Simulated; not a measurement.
# FeCo (Wairauite): parallel and opposed starts

Wanted: the moments of FeCo (Wairauite) and the energy of each order that was tried.

Method: PBEsol; plane-wave spin-polarised DFT, collinear, default PAW files, self-consistent single point.

**1. Set-up**

Symmetry: Pm-3m, No. 221, cubic system. The conventional cell has a = 2.857 Å, b = 2.857 Å, c = 2.857 Å, α = 90.00°, β = 90.00°, γ = 90.00°. Fe has 8 Co at 2.47 Å nearest. Nearest to Co lie 8 Fe at 2.47 Å. Farther neighbours are not listed.

**2. Start 1: ferro ++**

The first start has every moment pointing the same way.

Input file input.yaml:

```yaml
crystal:
  lattice:
    - [2.857, 0.0, 0.0]
    - [0.0, 2.857, 0.0]
    - [0.0, 0.0, 2.857]
  atoms:
    - { symbol: Fe, position: [0.5, 0.5, 0.5], spin: 2.8 }
    - { symbol: Co, position: [0.0, 0.0, 0.0], spin: 2.0 }
magnetization:
  spin_polarized: true
kpoints:
  mp_grid: { grid: [12, 12, 12] }
hamiltonian:
  xc: pbesol
scf:
  occupations: { method: fermi_dirac, width: 0.1 }
checkpoint:
  write: ground.run
  compress: false
  write_wavefunctions: false
  write_every: 100000
```

Started as:

```bash
$ dft run input.yaml --threads 4 --pin off --max-ram 8192MiB --backend cpu --events-out ev --progress --plain --runs-dir out
```

Numbers of over 12 decimals in the logs are rounded to 6 here.

Output:

```text
Engine: dft, aarch64-unknown-linux-gnu
Pseudopotentials: kind: paw
Pseudopotential: Fe, paw, valence charge 16, recommended cutoff 420 eV (normal), Fe.paw
Pseudopotential: Co, paw, valence charge 17, recommended cutoff 420 eV (normal), Co.paw
Functional definition: PBEsol
  exchange = pbesol_x
  correlation = pbesol_c
Crystal: 2 atoms, lattice volume = 23.320 Å³
Basis set: ecut = 420 eV, 461 PW (Γ)
Bands: 23, of which v1, the nominal top of the filled ones, is band 17 counted from 1 (16 counted from 0)
Symmetry: 48 space group operations
Space group: Pm-3m (ITA 221), of the structure as read, at distance tolerance 2.9e-5 Å
Magnetic group: BNS 221.92 (UNI 1594), of the structure as read, at distance tolerance 2.9e-5 Å
k-points: 84 of 1728
Non-local potential: Fe, projectors of the file, l = 0: 3, l = 1: 2, l = 2: 3, l = 3: 1
Non-local potential: Co, projectors of the file, l = 0: 3, l = 1: 2, l = 2: 3, l = 3: 1
PAW form: soft (Blöchl's): semilocal exchange-correlation on the pseudo side does not see the compensation charge
PAW frozen core: Fe, regenerated for the run's functional, and the local potential with it (the file was generated under x = pbe(κ = 0.804, μ = 0.219515), c = pbe(β = 0.066725))
PAW frozen core: Co, regenerated for the run's functional, and the local potential with it (the file was generated under x = pbe(κ = 0.804, μ = 0.219515), c = pbe(β = 0.066725))
PAW one-centre angular grid: Fe, 590 points (default); XC on 64 Gauss nodes
PAW one-centre angular grid: Co, 590 points (default); XC on 64 Gauss nodes
Initial density: superposition of atomic densities (chi_scale 0.1, normalization cell)
Starting moments: Σ|m| = 4.8 μB on 2 of 2 sites
Initial wavefunctions: pseudopotential atomic-orbital guess
Functional: x = pbesol(κ = 0.804, μ = 0.123457), c = pbesol(β = 0.046)
SCF iter   1: F=—  HF=-9541.749698 eV  |F-HF|=—  |Δ(HF+E_count)|=         —  Δρ=1.02e-1 (↑3.39e-2 ↓1.02e-1)  dr2=2.51e0  dr2_m=2.89e-1  M=4.667 μB ∫|m|=4.743 μB  β_m=0.30  ethr=3.10e-3  ⟨swp⟩=4.6  Hψ=14096  notcnv=0
Mixer restart at iter 1: flushing history
preconditioner: auto → none  [metal: Δε(μ)=0.002 eV  Ē_g=8.549 eV  σ=0.100 eV  W_gap=0.00  n_scr=6 (ndim 8)  ℏωp=31.7 eV  f_vac=0.000  D(μ)=1.22/eV (n_scr^D=6)  sad-step TF]
SCF iter   2: F=—  HF=-9540.941369 eV  |F-HF|=—  |Δ(HF+E_count)|=   8.08e-1  Δρ=5.34e-2 (↑1.56e-2 ↓5.34e-2)  dr2=2.87e-1  dr2_m=2.37e-1  M=4.695 μB ∫|m|=4.807 μB  β_m=0.40  ethr=3.10e-3  ⟨swp⟩=2.5  Hψ=7294  notcnv=0  defer=24
SCF iter   3: F=—  HF=-9541.426839 eV  |F-HF|=—  |Δ(HF+E_count)|=   4.85e-1  Δρ=2.19e-2 (↑2.19e-2 ↓1.89e-2)  dr2=6.38e-2  dr2_m=6.61e-2  M=4.630 μB ∫|m|=4.796 μB  β_m=0.49  ethr=8.68e-4  ⟨swp⟩=2.3  Hψ=5939  notcnv=0  defer=24
SCF iter   4: F=—  HF=-9541.686032 eV  |F-HF|=—  |Δ(HF+E_count)|=   2.59e-1  Δρ=3.03e-2 (↑1.68e-2 ↓3.03e-2)  dr2=3.14e-1  dr2_m=2.93e-2  M=4.587 μB ∫|m|=4.772 μB  β_m=0.42  ethr=1.93e-4  ⟨swp⟩=2.3  Hψ=7622  notcnv=0  defer=23
SCF iter   5: F=—  HF=-9541.815090 eV  |F-HF|=—  |Δ(HF+E_count)|=   1.29e-1  Δρ=7.54e-3 (↑7.40e-3 ↓7.54e-3)  dr2=2.00e-2  dr2_m=5.46e-3  M=4.560 μB ∫|m|=4.769 μB  β_m=0.71  ethr=1.93e-4  ⟨swp⟩=2.1  Hψ=7062  notcnv=0  defer=23
SCF iter   6: F=—  HF=-9541.873187 eV  |F-HF|=—  |Δ(HF+E_count)|=   5.81e-2  Δρ=2.17e-3 (↑2.17e-3 ↓1.06e-3)  dr2=9.76e-4  dr2_m=9.03e-5  M=4.527 μB ∫|m|=4.758 μB  β_m=0.67  ethr=6.07e-5  ⟨swp⟩=2.0  Hψ=8351  notcnv=0  defer=25
SCF iter   7: F=—  HF=-9541.873257 eV  |F-HF|=—  |Δ(HF+E_count)|=   7.01e-5  Δρ=7.79e-4 (↑7.79e-4 ↓4.27e-4)  dr2=9.59e-5  dr2_m=3.34e-5  M=4.528 μB ∫|m|=4.759 μB  β_m=0.84  ethr=2.96e-6  ⟨swp⟩=2.1  Hψ=5585  notcnv=0  defer=25
SCF iter   8: F=—  HF=-9541.873282 eV  |F-HF|=—  |Δ(HF+E_count)|=   2.53e-5  Δρ=1.31e-4 (↑5.68e-5 ↓1.31e-4)  dr2=1.47e-6  dr2_m=1.41e-6  M=4.527 μB ∫|m|=4.759 μB  β_m=0.85  ethr=2.91e-7  ⟨swp⟩=2.0  Hψ=6589  notcnv=0  defer=25
SCF iter   9: F=—  HF=-9541.873282 eV  |F-HF|=—  |Δ(HF+E_count)|=   1.38e-7  Δρ=2.67e-5 (↑2.44e-5 ↓2.67e-5)  dr2=3.61e-7  dr2_m=3.01e-8  M=4.527 μB ∫|m|=4.759 μB  β_m=0.89  ethr=4.46e-9  ⟨swp⟩=2.5  Hψ=6237  notcnv=0  defer=25
SCF iter  10: F=—  HF=-9541.873282 eV  |F-HF|=—  |Δ(HF+E_count)|=   9.90e-9  Δρ=3.12e-6 (↑1.62e-6 ↓3.12e-6)  dr2=5.00e-9  dr2_m=1.96e-10  M=4.527 μB ∫|m|=4.759 μB  β_m=0.90  ethr=1.09e-9  ⟨swp⟩=2.3  Hψ=5566  notcnv=0  defer=25
SCF iter  11: F=-9541.873282 eV  HF=-9541.873282 eV  |F-HF|=2.84e-10  |Δ(HF+E_count)|=   1.70e-9  Δρ=1.00e-6 (↑6.73e-7 ↓1.00e-6)  dr2=4.21e-10  dr2_m=1.29e-11  M=4.527 μB ∫|m|=4.759 μB  ethr=1.52e-11  ⟨swp⟩=1.0  Hψ=9828  notcnv=0
SCF 1 converged in 11 iterations: F = -9541.873282 eV  dr2 = 4.21e-10
  greatest PAW one-centre occupation: 1.002 electrons in one spin orbital (limit 2), on the Fe atom at site 0 (counted from 0), in its partial waves of l = 1
SCF converged after 11 iterations
Magnetization: 4.5274 μB (18.7637 up, 14.2363 down)
Absolute magnetization: 4.7594 μB (∫|ρ↑−ρ↓|, with the PAW one-centre terms)
Spin contamination: 0.0744 ħ² per cell (⟨S²⟩ above its minimum at these occupations)
Per-site moments (μB) at R_I (Å): [(2.797085, 1.020622), (1.817304, 1.020622)]
Free energy (F): -9541.873282 eV
Harris-Foulkes:  -9541.873282 eV  (|F-HF|=2.84e-10)
Internal energy: -9541.828819 eV  (E = F + TS)
E sigma→0 (E₀):  -9541.851051 eV
Entropy (-TS):   -0.044463 eV (-22.232 meV/atom)
Fermi energy:    17.861665 eV
--- Per-component energies (eV) ---
  E_band       = -491.876932
  E_kinetic    = 800.007005
  E_local      = -5033.382139  (includes V_loc(G=0)·N_el)
  E_nonlocal   = 677.647639
  E_hartree    = 2101.537716
  E_xc         = -273.545638
  E_vxc        = -354.167808  (∫ρ·V_xc dr)
  E_paw        = -2818.232615  (= ΣΔE_a)
  E_vpaw       = -785.055971  (= ΣTr[D̂ρ^β])
  E_aug_tail   = 0.000743  (compensation charges beyond the density's cutoff)
  E_ewald      = -4996.229151
  E_core_change = 0.367621  (= ΣΔE_core)
  E_smearing   = -0.044463  (= −TS)
  E_closure    = -0.000000  (closes the sum)
  Σ components = -9541.873282   (vs F -9541.873282, Δ=0.00e0)
```

Elapsed: 2.2 s, on 4 threads of Arm Neoverse V1, shared host; peak memory 0.39 GiB; 7.7 s of CPU time.

The column dr2 measures how far the density is from self-consistency, as an energy; F and HF (Harris–Foulkes) agree once it is small.

Site moment by atom:

| atom | site moment (μB) |
| --- | --- |
| Fe1 | 2.80 |
| Co2 | 1.82 |

The run ends ferromagnetic, with moments up to 2.80 μB.

**3. Run 2 (ferri +−)**

Opposed moments come next; the k mesh has the same density, so that energies compare.

Edit input.yaml of step 2 so:

```diff
@@ -7,3 +7,3 @@
     - { symbol: Fe, position: [0.5, 0.5, 0.5], spin: 2.8 }
-    - { symbol: Co, position: [0.0, 0.0, 0.0], spin: 2.0 }
+    - { symbol: Co, position: [0.0, 0.0, 0.0], spin: -2.0 }
 magnetization:
```

Output:

```text
[...]
Crystal: 2 atoms, lattice volume = 23.320 Å³
Basis set: ecut = 420 eV, 461 PW (Γ)
Bands: 23, of which v1, the nominal top of the filled ones, is band 17 counted from 1 (16 counted from 0)
[... 1 set-up line as in the run before ...]
[...]
k-points: 84 of 1728
[...]
Starting moments: Σ|m| = 4.8 μB on 2 of 2 sites
[...]
SCF iter   1: F=—  HF=-9544.009502 eV  |F-HF|=—  |Δ(HF+E_count)|=         —  Δρ=4.16e-1 (↑3.12e-1 ↓4.16e-1)  dr2=2.62e0  dr2_m=2.79e1  M=4.384 μB ∫|m|=4.429 μB  β_m=0.30  ethr=3.10e-3  ⟨swp⟩=4.6  Hψ=14126  notcnv=0
[...]
SCF iter  12: F=-9541.873282 eV  HF=-9541.873282 eV  |F-HF|=2.43e-9  |Δ(HF+E_count)|=  1.55e-10  Δρ=2.88e-6 (↑1.61e-6 ↓2.88e-6)  dr2=2.47e-9  dr2_m=2.28e-10  M=4.527 μB ∫|m|=4.759 μB  ethr=1.16e-11  ⟨swp⟩=1.0  Hψ=9130  notcnv=0
SCF 1 converged in 12 iterations: F = -9541.873282 eV  dr2 = 2.47e-9
[...]
SCF converged after 12 iterations
Magnetization: 4.5274 μB (18.7637 up, 14.2363 down)
Absolute magnetization: 4.7594 μB (∫|ρ↑−ρ↓|, with the PAW one-centre terms)
[...]
Per-site moments (μB) at R_I (Å): [(2.797081, 1.020622), (1.817310, 1.020622)]
Free energy (F): -9541.873282 eV
[...]
Internal energy: -9541.828819 eV  (E = F + TS)
E sigma→0 (E₀):  -9541.851051 eV
Entropy (-TS):   -0.044463 eV (-22.231 meV/atom)
Fermi energy:    17.861689 eV
[...]
```

It took 2.6 s on 4 threads; peak memory 0.39 GiB; 9 s of CPU time.

Site moment by atom:

```csv
atom,site moment (μB)
Fe1,2.80
Co2,1.82
```

The run ends ferromagnetic, with moments up to 2.80 μB; some typed moments turned over.

**4. Order 3, typed as antiferro q=(0,1/2,1/2) +−+−**

Wavevectors q are in fractions of the reciprocal vectors of the first cell as typed.

The cell is doubled to 4 atoms to hold this order.

input.yaml, the sections that differ from step 3:

```yaml
crystal:
  lattice:
    - [2.857, 0.0, 0.0]
    - [0.0, 5.714, 0.0]
    - [0.0, 2.857, 2.857]
  atoms:
    - { symbol: Fe, position: [0.5, 0.0, 0.5], spin: 2.8 }
    - { symbol: Fe, position: [0.5, 0.5, 0.5], spin: -2.8 }
    - { symbol: Co, position: [0.0, 0.0, 0.0], spin: 2.0 }
    - { symbol: Co, position: [0.0, 0.5, 0.0], spin: -2.0 }
kpoints:
  mp_grid: { grid: [12, 6, 12] }
# magnetization, hamiltonian, scf, checkpoint: as in step 3
```

Output:

```text
[...]
Crystal: 4 atoms, lattice volume = 46.640 Å³
Basis set: ecut = 420 eV, 929 PW (Γ)
Bands: 46, of which v1, the nominal top of the filled ones, is band 33 counted from 1 (32 counted from 0)
Symmetry: 8 space group operations
[...]
k-points: 175 of 864
[...]
Starting moments: Σ|m| = 9.6 μB on 4 of 4 sites
[...]
Absolute magnetization: 6.8779 μB (∫|ρ↑−ρ↓|, with the PAW one-centre terms)
[...]
Per-site moments (μB) at R_I (Å): [(2.686707, 1.020622), (-2.686707, 1.020622), (0.641714, 1.020622), (-0.641714, 1.020622)]
Free energy (F): -19082.673554 eV
[...]
Internal energy: -19082.468081 eV  (E = F + TS)
E sigma→0 (E₀):  -19082.570818 eV
Entropy (-TS):   -0.205473 eV (-51.368 meV/atom)
Fermi energy:    17.659505 eV
[...]
[key lines of the parts left out:]
SCF converged after 15 iterations
Magnetization: 0.0000 μB (33.0000 up, 33.0000 down)
```

Wall time 94 s (4 threads); peak memory 2.5 GiB.

Site moment by atom:

```csv
atom,site moment (μB)
Fe1,2.69
Fe2,-2.69
Co3,0.64
Co4,-0.64
```

The run ends antiferromagnetic, with moments up to 2.69 μB, 268 meV an atom above the first run in free energy.

**5. Order 4, typed as antiferro q=(0,0,1/2) +−+−**

A self-consistent run from these starting moments shows which magnetic state they lead to.

This order needs a doubled cell of 4 atoms.

This run holds the same structure in another cell (b 5.714 → 2.857 Å, c 4.040 → 5.714 Å, α 45.0 → 90.0°).

input.yaml, the sections that differ from step 4:

```yaml
crystal:
  lattice:
    - [2.857, 0.0, 0.0]
    - [0.0, 2.857, 0.0]
    - [0.0, 0.0, 5.714]
  atoms:
    - { symbol: Fe, position: [0.5, 0.5, 0.25], spin: 2.8 }
    - { symbol: Fe, position: [0.5, 0.5, 0.75], spin: -2.8 }
    - { symbol: Co, position: [0.0, 0.0, 0.0], spin: 2.0 }
    - { symbol: Co, position: [0.0, 0.0, 0.5], spin: -2.0 }
kpoints:
  mp_grid: { grid: [12, 12, 6] }
# magnetization, hamiltonian, scf, checkpoint: as in step 4
```

Output:

```text
[...]
Crystal: 4 atoms, lattice volume = 46.640 Å³
Basis set: ecut = 420 eV, 927 PW (Γ)
Bands: 46, of which v1, the nominal top of the filled ones, is band 33 counted from 1 (32 counted from 0)
[... 1 set-up line as in the run before ...]
[...]
k-points: 112 of 864 (time reversal used)
[...]
Starting moments: Σ|m| = 9.6 μB on 4 of 4 sites
[...]
Absolute magnetization: 7.6831 μB (∫|ρ↑−ρ↓|, with the PAW one-centre terms)
[...]
Per-site moments (μB) at R_I (Å): [(2.795232, 1.020622), (-2.795232, 1.020622), (0.897684, 1.020622), (-0.897684, 1.020622)]
Free energy (F): -19082.844159 eV
[...]
Internal energy: -19082.684840 eV  (E = F + TS)
E sigma→0 (E₀):  -19082.764500 eV
Entropy (-TS):   -0.159319 eV (-39.830 meV/atom)
Fermi energy:    17.674278 eV
[...]
[key lines of the parts left out:]
SCF converged after 13 iterations
Magnetization: 0.0000 μB (33.0000 up, 33.0000 down)
```

Elapsed: 14 s, on 4 threads; peak memory 0.6 GiB; 51 s of CPU time.

The run ends antiferromagnetic, with moments up to 2.80 μB, 226 meV an atom above the first run in free energy.

**6. Order 5, typed as antiferro q=(1/2,1/2,1/2) +−+−**

The density is converged from the given moments; the state reached depends on that start.

The cell is doubled to 4 atoms to hold this order.

This run holds the same structure in another cell (a 2.857 → 5.714 Å, b 2.857 → 4.040 Å, c 5.714 → 4.040 Å, α 90.0 → 60.0°, β 90.0 → 45.0°, γ 90.0 → 45.0°).

input.yaml, the sections that differ from step 5:

```yaml
crystal:
  lattice:
    - [5.714, 0.0, 0.0]
    - [2.857, 2.857, 0.0]
    - [2.857, 0.0, 2.857]
  atoms:
    - { symbol: Fe, position: [0.75, 0.5, 0.5], spin: 2.8 }
    - { symbol: Fe, position: [0.25, 0.5, 0.5], spin: -2.8 }
    - { symbol: Co, position: [0.0, 0.0, 0.0], spin: 2.0 }
    - { symbol: Co, position: [0.5, 0.0, 0.0], spin: -2.0 }
kpoints:
  mp_grid: { grid: [6, 12, 12] }
# magnetization, hamiltonian, scf, checkpoint: as in step 5
```

Output:

```text
[...]
Crystal: 4 atoms, lattice volume = 46.640 Å³
Basis set: ecut = 420 eV, 941 PW (Γ)
Bands: 46, of which v1, the nominal top of the filled ones, is band 33 counted from 1 (32 counted from 0)
Symmetry: 24 space group operations
[...]
k-points: 44 of 864 (time reversal used)
[...]
Starting moments: Σ|m| = 9.6 μB on 4 of 4 sites
[...]
Absolute magnetization: 5.9720 μB (∫|ρ↑−ρ↓|, with the PAW one-centre terms)
[...]
Per-site moments (μB) at R_I (Å): [(2.792216, 1.020622), (-2.792216, 1.020622), (6.90230288588635e-5, 1.020622), (-6.902302885886345e-5, 1.020622)]
Free energy (F): -19082.879728 eV
[...]
Internal energy: -19082.749211 eV  (E = F + TS)
E sigma→0 (E₀):  -19082.814469 eV
Entropy (-TS):   -0.130517 eV (-32.629 meV/atom)
Fermi energy:    17.596297 eV
[...]
[key lines of the parts left out:]
SCF converged after 15 iterations
Magnetization: 0.0000 μB (33.0000 up, 33.0000 down)
```

It took 21 s on 4 threads; peak memory 0.87 GiB.

The run ends antiferromagnetic, with moments up to 2.79 μB; some typed moments fell under 0.15 μB, 217 meV an atom above the first run in free energy.

**7. Energies of the orders**

Lowest of the starts tried; no proof of the ground state; «order kept» is no where a typed moment turned over or fell under 0.15 μB. Ranking, by row:

| typed order | final state | order kept | energy over the lowest (meV an atom) | energy (meV a magnetic atom) | largest moment (μB) | net moment (μB a cell) | atoms |
| --- | --- | --- | --- | --- | --- | --- | --- |
| ferro ++ | ferromagnetic | yes | 0 | 0 | 2.797 | 4.527 | 2 |
| ferri +- | ferromagnetic | no | 0 | 0 | 2.797 | 4.527 | 2 |
| antiferro q=(1/2,1/2,1/2) +-+- | antiferromagnetic | no | 216.7 | 216.7 | 2.792 | 0 | 4 |
| antiferro q=(0,0,1/2) +-+- | antiferromagnetic | yes | 225.6 | 225.6 | 2.795 | 0 | 4 |
| antiferro q=(0,1/2,1/2) +-+- | antiferromagnetic | yes | 268.3 | 268.3 | 2.687 | 0 | 4 |

**8. Do the couplings give these energies?**

Couplings from a run on the lowest state (constrained moments), the nearest shells, then any above a tenth of the largest J:

```csv
pair,distance (Å),mean J (meV),range within the shell (meV)
Co–Fe,2.47,38.8,0
Fe–Fe,2.86,-1.74,0
Co–Co,2.86,-0.775,0
Fe–Fe,4.04,-0.700,0
Co–Co,4.04,-0.384,0
Co–Fe,4.74,1.64,0
Fe–Fe,4.95,-4.14,0
Co–Co,4.95,-1.12,0
```

With E = −Σ J e·e over ordered pairs, summed pair by pair out to 8.08 Å, the orders cost (meV a magnetic atom):

```
                 typed order  self-consistent  from the couplings
                    ferro ++              0.0                 0.0
  antiferro q=(0,0,1/2) +-+-            225.6               277.1
antiferro q=(0,1/2,1/2) +-+-            268.3               314.8
```

**9. Results**

| Quantity | Value |
| --- | --- |
| lowest state found | ferromagnetic (typed ferro ++) |
| largest site moment in that state | 2.80 μB |
| net moment a cell in that state | 4.53 μB |
| next state | antiferromagnetic, 217 meV a magnetic atom higher |

What this shows: Of the runs that finished, the ferromagnetic state from the start «ferro ++» lies lowest, with moments up to 2.80 μB, 217 meV a magnetic atom below the next, an antiferromagnetic state. 2 of 5 starts lost or turned typed moments, so their energies belong to the state reached, not the one typed. The couplings rank the orders as the self-consistent runs do; the largest miss is 51.5 meV, on an order at 226 meV.

What this leaves open: Only free energies at a smearing of 0.1 eV are compared; with states at the Fermi level the differences shift at zero width. Only 4 distinct collinear end states were compared; further patterns, canted and longer-period orders are not in the ranking. The cell is a database entry; whether it is the phase that this substance takes at low temperature was not checked, so the results belong to this structure alone.

[Logs and program files are shortened in this print: banners, set-up blocks, solver, clock and traceback lines can be left out without a mark of their own.]

[Logs are printed without paths, hosts, clocks, repeated set-up lines and the standing remarks that a program may print on its own settings, such as how far it seeks lower states.]

[Hosts, paths, dates, database ids (printed as entryN), source tags and the programs' standing remarks are cut or masked in the printed files.]

[Where a cell is said to come from a database of computed structures, the database is the Materials Project.]
